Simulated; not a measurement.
# Where H_F puts its levels in the gap of BaLiF3 (Pm-3m)

Wanted: the transition levels of a hydrogen on a lattice site in BaLiF3 (Pm-3m), from a cell of 80 host atoms with 1 F taken out and 1 H put in.

Main program and level: unnamed code; place-levels on PBEsol runs: charge-transition levels and formation energies with image-charge correction and potential alignment at the atomic sites.

**1. The structure**

The cell holds 80 atoms: 16 Ba, 16 Li, 47 F and 1 H. Its edges and angles: a = 11.197 Å, b = 11.197 Å, c = 11.197 Å, α = 60.0°, β = 60.0°, γ = 60.0°. It derives from BaLiF3 (space group Pm-3m). Nearest the centre at fractional (0.500, 0.250, 0.750): H55 at 0.00 Å, Li14 at 1.98 Å, Li53 at 1.98 Å, F49 at 2.80 Å, F40 at 2.80 Å, Ba41 at 2.80 Å, F58 at 2.80 Å, Ba71 at 2.80 Å.

Coordinates:

```xyz
80
Lattice="0.0000 7.9172 7.9172 7.9172 0.0000 7.9172 7.9172 7.9172 0.0000" Properties=species:S:1:pos:R:3 pbc="T T T"
Ba    0.0000    0.0000    0.0000
Ba    3.9586    3.9586    3.9586
Li    1.9793    1.9793    1.9793
Li    5.9379    5.9379    5.9379
F     3.9586    1.9793    1.9793
F     0.0000    1.9793    1.9793
F     1.9793    1.9793    0.0000
F     1.9793    1.9793    3.9586
F     1.9793    0.0000    1.9793
F     1.9793    3.9586    1.9793
Ba    3.9586    3.9586    0.0000
Ba    7.9172    7.9172    3.9586
Li    5.9379    5.9379    1.9793
Li    9.8965    9.8965    5.9379
F     7.9172    5.9379    1.9793
F     3.9586    5.9379    1.9793
F     5.9379    5.9379    0.0000
F     5.9379    5.9379    3.9586
F     5.9379    3.9586    1.9793
F     5.9379    7.9172    1.9793
Ba    3.9586    0.0000    3.9586
Ba    7.9172    3.9586    7.9172
Li    5.9379    1.9793    5.9379
Li    9.8965    5.9379    9.8965
F     7.9172    1.9793    5.9379
F     3.9586    1.9793    5.9379
F     5.9379    1.9793    3.9586
F     5.9379    1.9793    7.9172
F     5.9379    0.0000    5.9379
F     5.9379    3.9586    5.9379
Ba    7.9172    3.9586    3.9586
Ba   11.8758    7.9172    7.9172
Li    9.8965    5.9379    5.9379
Li   13.8551    9.8965    9.8965
F    11.8758    5.9379    5.9379
F     7.9172    5.9379    5.9379
F     9.8965    5.9379    3.9586
F     9.8965    5.9379    7.9172
F     9.8965    3.9586    5.9379
F     9.8965    7.9172    5.9379
Ba    0.0000    3.9586    3.9586
Ba    3.9586    7.9172    7.9172
Li    1.9793    5.9379    5.9379
Li    5.9379    9.8965    9.8965
F     3.9586    5.9379    5.9379
F     0.0000    5.9379    5.9379
F     1.9793    5.9379    3.9586
F     1.9793    5.9379    7.9172
F     1.9793    3.9586    5.9379
F     1.9793    7.9172    5.9379
Ba    3.9586    7.9172    3.9586
Ba    7.9172   11.8758    7.9172
Li    5.9379    9.8965    5.9379
Li    9.8965   13.8551    9.8965
H     7.9172    9.8965    5.9379
F     3.9586    9.8965    5.9379
F     5.9379    9.8965    3.9586
F     5.9379    9.8965    7.9172
F     5.9379    7.9172    5.9379
F     5.9379   11.8758    5.9379
Ba    3.9586    3.9586    7.9172
Ba    7.9172    7.9172   11.8758
Li    5.9379    5.9379    9.8965
Li    9.8965    9.8965   13.8551
F     7.9172    5.9379    9.8965
F     3.9586    5.9379    9.8965
F     5.9379    5.9379    7.9172
F     5.9379    5.9379   11.8758
F     5.9379    3.9586    9.8965
F     5.9379    7.9172    9.8965
Ba    7.9172    7.9172    7.9172
Ba   11.8758   11.8758   11.8758
Li    9.8965    9.8965    9.8965
Li   13.8551   13.8551   13.8551
F    11.8758    9.8965    9.8965
F     7.9172    9.8965    9.8965
F     9.8965    9.8965    7.9172
F     9.8965    9.8965   11.8758
F     9.8965    7.9172    9.8965
F     9.8965   11.8758    9.8965
```

Known beforehand: the electronic dielectric constant, 2.69, and the static one, 15.66, from a response run on this crystal (DFPT, PBEsol) at that run's own cell.

The cell's shortest repeat is 11.2 Å.

**2. Charge states**

A transition level is the Fermi level at which two charge states cost the same, so each charge needs its own total energy, at its own relaxed structure.

Random displacements of about 0.05 Å break the site symmetry at the start, so that the relaxation can reach a distorted minimum if there is one. Forces are taken at one point at (¼, ¼, ¼). The cell holds 1 electron more than the neutral one, with a uniform background that keeps it neutral on the whole. The electron count is odd, so at least one spin is unpaired; this run locks the moment at 1 μB.

The sampling was tested on the host first: at the k-points planned (1x1x1 shifted 0.25 0.25 0.25) its energy lies 0.005 eV an atom from the dense-mesh value, under the bound of 0.02 eV set for this test; that bounds the host's error, not the defect's.

One of the inputs; charge, spin and start change from state to state.

Input file qm1_M1.relax/input.yaml:

```yaml
crystal:
  lattice:
    - [0.0, 3.95861044, 3.95861044]
    - [3.95861044, 0.0, 3.95861044]
    - [3.95861044, 3.95861044, 0.0]
  atoms:
    - { symbol: Ba, position: [0.0, 0.0, 0.0] }
    - { symbol: Ba, position: [0.5, 0.5, 0.5] }
    - { symbol: Li, position: [0.25, 0.25, 0.25] }
    - { symbol: Li, position: [0.75, 0.75, 0.75] }
    - { symbol: F, position: [0.0, 0.5, 0.5] }
    - { symbol: F, position: [0.5, 0.0, 0.0] }
    - { symbol: F, position: [0.0, 0.0, 0.5] }
    - { symbol: F, position: [0.5, 0.5, 0.0] }
    - { symbol: F, position: [0.0, 0.5, 0.0] }
    - { symbol: F, position: [0.5, 0.0, 0.5] }
  supercell: [2, 2, 2]
  defects: [{ substitution: { at: 54, symbol: H } }]
total_charge: -1
basis:
  ecutwfc: 420
  xc_grid: 2
hamiltonian:
  xc: pbesol
kpoints:
  mp_grid: { grid: [1, 1, 1], shift: [0.25, 0.25, 0.25] }
magnetization:
  spin_polarized: true
  initial_magnetization: 1
  spin_locking: { lock_magnetization: hard }
scf:
  occupations: { method: fixed }
  max_iter: 80
output:
  forces: true
  charged_corrections: { epsilon: 2.69, static_epsilon: 15.66 }
relax:
  f_tol: 0.02
  max_steps: 80
  random_displacement: { amplitude: 0.05, seed: 3132 }
checkpoint:
  write: "../qm1_M1.relax.run"
  compress: false
  write_wavefunctions: true
  write_every: 100000
```

Launch:

```bash
$ dft run input.yaml --threads 4 --pin off --max-ram 7536MiB --backend cpu --events-out ev --progress --plain --runs-dir out
```

Defect states can disperse in a cell of this size, so the energy is taken again at a 2×2×2 shifted mesh, on the relaxed structure.

The run of this state that the levels use, under PBEsol:

Input file qm1_M1.point/input.yaml:

```yaml
crystal:
  checkpoint: "../qm1_M1.relax.run"
  host: checkpoint
total_charge: -1
basis:
  ecutwfc: 420
  xc_grid: 2
hamiltonian:
  xc: pbesol
kpoints:
  mp_grid: { grid: [2, 2, 2], shift: [0.5, 0.5, 0.5] }
magnetization:
  spin_polarized: true
  initial_magnetization: 1
  spin_locking: { lock_magnetization: hard }
scf:
  occupations: { method: fermi_dirac, width: 0.01 }
  max_iter: 80
output:
  forces: true
  eigenvalues: true
  charged_corrections:
    epsilon: 2.69
    static_epsilon: 15.66
    defect_position: [0.5, 0.25, 0.75]
  eigenstates: { localisation: true }
  populations: true
  efg: {}
  band_densities: [{ bands: [v1, v1] }, { bands: [c1, c1] }]
  write_density: true
  write_potential: true
  volumetric_format: npy
  elf: true
checkpoint:
  read: "../qm1_M1.relax.run"
  write: "../qm1_M1.point.run"
  compress: false
  write_wavefunctions: false
  write_every: 100000
```

Relaxations under PBEsol at one point at (¼, ¼, ¼); times on 4 threads of Arm Neoverse V1, shared host:

```
charge  moment (μB)  occupations    outcome  steps  largest displacement against the far atoms (Å)     time
    −1            1        fixed  converged      5                                            0.02    4 min
     0            0        fixed  converged      4                                            0.02     77 s
    +1            1        fixed  converged      5                                            0.16  3.6 min
```

Single points under PBEsol at a 2×2×2 shifted mesh; times on 4 threads of Arm Neoverse V1, shared host:

```
charge  moment (μB)  occupations    outcome     time
    −1            1  fermi-dirac  converged  4.8 min
     0            0  fermi-dirac  converged  2.3 min
    +1            1  fermi-dirac  converged  6.8 min
```

Distances (Å) from H55 to the nearest atoms after relaxation with PBEsol:

```
charge  moment (μB)       1.       2.      3.       4.      5.      6.
    −1            1  Li 2.00  Li 2.00  F 2.79   F 2.79  F 2.79  F 2.79
     0            0  Li 1.99  Li 2.00  F 2.79  Ba 2.79  F 2.79  F 2.79
    +1            1  Li 2.14  Li 2.15  F 2.66   F 2.66  F 2.66  F 2.66
```

**3. Placing the levels, PBEsol**

A charged cell interacts with its images and the background, and its potential has another zero than the host's. place-levels removes the first by a point-charge model, screened by the static dielectric constant since the ions have relaxed around the charge, and the second by comparing potentials at atoms far from the defect.

The host is a run of the defect-free crystal in the same cutoffs, grids and k-points, so that basis and sampling errors cancel in part in the differences. Its band edges come from a run of the primitive cell that searches the zone for them. Chemical potentials are energies per atom of F (F2 molecule) and H (H2 molecule), run with the same functional and cutoff.

Input file levels.point.yaml:

```yaml
host:
  run: host.point.run
  levels_from: { run: edges.point.run }
states: [qm1_M1.point.run, q0.point.run, qp1_M1.point.run]
geometry_from:
  qm1_M1.point.run: qm1_M1.relax.run
  q0.point.run: q0.relax.run
  qp1_M1.point.run: qp1_M1.relax.run
chemical_potentials:
  F:
    energy: -797.642924
    dataset: <sha256 of the dataset>
  H:
    energy: -15.609288
    dataset: "<sha256 of the dataset>"
epsilon: 2.69
static_epsilon: 15.66
vertical:
  - { from: qm1_M1.point.run, to: qm1_M1.point_neutral.run }
  - { from: qp1_M1.point.run, to: qp1_M1.point_neutral.run }
```

Launch:

```bash
$ dft place-levels levels.point.yaml -- --threads 4 --pin off --max-ram 7536MiB
```

Numbers of over 12 decimals in the logs are rounded to 6 here.

What it wrote:

```text
[... repeated set-up lines and file paths are left out, and long positions are rounded to six places ...]
(+1/0) 1.929 eV above the valence edge, 4.687 eV under the conduction edge
(0/-1) 6.617 eV above the valence edge (+7.071 eV without the band-filling correction), 0.000 eV under the conduction edge
formation energy of charge +1: +3.098 eV with the Fermi level at the valence edge
formation energy of charge 0: +5.027 eV with the Fermi level at the valence edge
formation energy of charge -1: +11.644 eV with the Fermi level at the valence edge
vertical -1 to 0: no energy, since no alignment is typed
  the change from vertical[0].from (qm1_M1.point.run) to vertical[0].to (qm1_M1.point_neutral.run): by its potential at epsilon 2.69 it is spread over the cell along a vector, with an rms radius of about 7.6 Å (4.4 4.4 4.4 Å across the planes of the cell's [...]
vertical +1 to 0: no energy, since no alignment is typed
  the change from vertical[1].from (qp1_M1.point.run) to vertical[1].to (qp1_M1.point_neutral.run): by its potential at epsilon 2.69 it stands at 0.499 0.249 0.750, with an rms radius of about 0.8 Å (0.5 0.5 0.5 Å across the planes of the cell's vectors); [...]
  edges by pbesol of host.levels_from (edges.point.run), its mesh sampled to repeats of 27.71 Å (the valence edge +0.014 eV and the conduction edge -0.190 eV from those of the host's own run), gap 6.617 eV; the host is sampled to repeats of 22.39 Å
  the defect's cells are sampled to repeats of 22.39 Å, like sampling
  charge +1: -134838.6096 eV with its correction of +0.067 eV, at epsilon 15.66, aligned at sites: -0.0662 eV, mean over 27 atomic sites at or beyond 5.60 Å from the defect at [0.5000, 0.2500, 0.7500], with +0.002590 for the charge's moments and without [...]
  charge 0: +0.000 eV for its dipole among its images, +0.000 omitted
  charge -1: -134819.5132 eV with its correction of +0.188 eV, at epsilon 15.66, aligned at sites: -0.0552 eV, mean over 27 atomic sites at or beyond 5.60 Å from the defect at [0.5000, 0.2500, 0.7500], with -0.000207 for the charge's moments and without [...]
  states[0] (qm1_M1.point.run): levels filled in part (TS 0.003 eV): its energy is of no whole electron's
  of states[2] (qp1_M1.point.run): its alignment with the host at atomic sites is doubtful: the mean over the far sites moves by -0.0621 eV from their farther parts to their nearer, more than 0.05 eV. [...]
  of states[0] (qm1_M1.point.run): it parts from the run at its places by a charge that spreads by about 4.4 Å along one vector (1.6 Å or more is wide), by its potential at epsilon 2.69, taken for that of held ions (one typed too small widens it), where the [...]
  vertical[0].from (qm1_M1.point.run): levels filled in part (TS 0.003 eV): its energy is of no whole electron's
  of vertical[0].from (qm1_M1.point.run): its moments are held at its close (magnetization.spin_locking), by a field of 0.120 eV a Bohr magneton, and its energy and levels are of the state that this holds: a run that lets them go can end lower; [...]
  of vertical[1].from (qp1_M1.point.run): its displacements don't fall off away from the defect: farther atoms stand 0.011 Å off the host's places. [...]
  of vertical[1].to (qp1_M1.point_neutral.run): its displacements don't fall off away from the defect: farther atoms stand 0.011 Å off the host's places. [...]
```

The job ended after 0.44 s (4 threads of Arm Neoverse V1, shared host).

Levels between the charges placed, in eV above the valence top:

```
        gap (eV)  (+1/0)  (0/−1)
PBEsol      6.62    1.93    6.62
```

Corrections by state:

```
charge  moment (μB)  image terms and alignment (eV)  band filling (eV)  ε used  over the lowest of its charge, as the program ranks them, band filling apart (eV)
    +1          1.0                           0.067                  -   15.66                                                                              0.000
     0          0.0                           0.000                  -       -                                                                              0.000
    −1          1.0                           0.188             -0.454   15.66                                                                              0.000
```

The charged structures listed were also run neutral, and place-levels reads from each pair, by the potential or the spins, how wide the charge is by which they differ; that can be the carrier of either run.

```
charge  rms radius (Å)  spread where it is widest against the cell (Å)  wide from (Å)  reading
    +1             0.8                                            0.45           1.58   narrow
    −1             7.6                                            4.42           1.58     wide
```

The neutral runs of these pairs need not share the spin of the lowest neutral state, and very wide values only mean spread over the cell.

From the program's caveats on the states, each cut to its opening words:

- charge +1 (1 μB): its alignment with the host at atomic sites is doubtful: the mean over the far sites moves by -0.0621 eV from their farther parts to their nearer, more than [...]
- charge +1 (1 μB): its displacements don't fall off away from the defect: farther atoms stand 0.011 Å off the host's places
- charge −1 (1 μB): it parts from the run at its places by a charge that spreads by about 4.4 Å along one vector (1.6 Å or more is wide), by its potential at epsilon 2.69, taken [...]
- charge −1 (1 μB): a band-filling correction moves a carrier to the host's band edge, which changes its energy by -0.454 eV
- charge −1 (1 μB): its moments are held at its close (magnetization.spin_locking), by a field of 0.120 eV a Bohr magneton, and its energy and levels are of the state that this [...]

Chemical potentials of the elements' reference phases, run alike. Formation energy by charge state (elemental references; gap 6.62 eV):

```
charge  at valence top (eV)  at conduction bottom (eV)  correction included (eV)
    +1                 3.10                       9.71                      0.07
     0                 5.03                       5.03                      0.00
    −1                11.64                       5.03                     -0.27
```

(Fermi level (eV), lowest formation energy (eV)): (0.00, 3.10), (0.60, 3.70), (1.20, 4.30), (1.80, 4.90), (2.40, 5.03), (3.01, 5.03), (3.61, 5.03), (4.21, 5.03), (4.81, 5.03), (5.41, 5.03), (6.02, 5.03), (6.62, 5.03)

**4. Effect of the sampling**

The relaxations' own energies give the levels at their sampling, for comparison.

Input file levels.relax_mesh.yaml:

```yaml
host:
  run: host.relax.run
  levels_from: { run: edges.relax.run }
states: [qm1_M1.relax.run, q0.relax.run, qp1_M1.relax.run]
chemical_potentials:
  F:
    energy: -797.642924
    dataset: <sha256 of the dataset>
  H:
    energy: -15.609288
    dataset: "<sha256 of the dataset>"
```

Launch:

```bash
$ dft place-levels levels.relax_mesh.yaml -- --threads 4 --pin off --max-ram 7536MiB
```

What it wrote:

```text
(+1/0) 1.906 eV above the valence edge, 4.710 eV under the conduction edge
[...]
formation energy of charge +1: +3.068 eV with the Fermi level at the valence edge
formation energy of charge 0: +4.974 eV with the Fermi level at the valence edge
formation energy of charge -1: +11.633 eV with the Fermi level at the valence edge
  edges by pbesol of host.levels_from (edges.relax.run), its mesh sampled to repeats of 27.71 Å (the valence edge +0.003 eV and the conduction edge -0.189 eV from those of the host's own run), gap 6.617 eV; the host is sampled to repeats of 11.20 Å
[... the lines on each state left out ...]
```

The job ended after 0.15 s (4 threads).

Levels between neighbouring charges, in eV above the valence top:

```
                        gap (eV)  (+1/0)  (0/−1)
one point at (¼, ¼, ¼)      6.62    1.91    6.66
  a 2×2×2 shifted mesh      6.62    1.93    6.62
```

Going from one point at (¼, ¼, ¼) to a 2×2×2 shifted mesh moves the levels that carry no band-filling term by up to 0.02 eV and formation energies against the elements by up to 0.05 eV; band-filling terms, which differ between samplings, are in these energies.

**5. Results**

```
gap of the host                                                             : 6.62 eV (PBEsol)
level (plus 1/0)                                                            : 1.93 eV above the valence top
level (0/minus 1)                                                           : 6.62 eV above the valence top, at the conduction bottom (7.07 eV above the valence top without the band-filling term)
lowest of the charges placed, just above the valence top (0.02 eV)          : +1
lowest of the charges placed, just below the conduction bottom (0.02 eV)    : 0
lowest formation energy at mid-gap of the charges run, elemental references : 5.03 eV
```

What this shows: Of the charges placed (−1, 0 and +1), the lowest changes at 1.93 eV (+1/0) above the valence top, in a gap of 6.62 eV. Charges above +1 were not placed, so these runs say nothing of levels that involve them. States placed: +1 at 1 μB; 0 at 0 μB; −1 at 1 μB. Other spin states or structures, where not listed, weren't placed. The program finds carriers beyond a band edge of the host and adds a band-filling term at charge −1 (-0.45 eV); steps to such a charge show no bound level, and a defect level inside a band would be read the same way. H is taken at its element; compounds, which aren't counted here, bound the chemical potentials and would shift these formation energies. Going from one point at (¼, ¼, ¼) to a 2×2×2 shifted mesh moves the levels that carry no band-filling term by up to 0.02 eV and formation energies against the elements by up to 0.05 eV; band-filling terms, which differ between samplings, are in these energies. The program doubts the alignment of potentials for at least one state, a sign that the cell is small. Limits: PBEsol makes the gap too small and tends to spread out bound carriers; where a gas molecule sets a chemical potential or the host's formation energy, its binding is uncorrected; spin–orbit coupling, which can matter with heavy atoms, is left out.

[Logs are printed without paths, hosts, clocks, repeated set-up lines and the standing remarks that a program may print on its own settings, such as how far it seeks lower states.]

[Hosts, paths, dates, database ids (printed as entryN), source tags and the programs' standing remarks are cut or masked in the printed files.]

[Where a table of states has a column of steps, it counts the stored structures, which are thinned; the runs took as many ionic steps or more.]

[A defect's name tells the site on which it was built; relaxed atoms can leave that site.]

[For some hosts the program warned that the k-mesh of the response run may be too coarse for force constants and the static dielectric constant; such warnings are not shown here.]
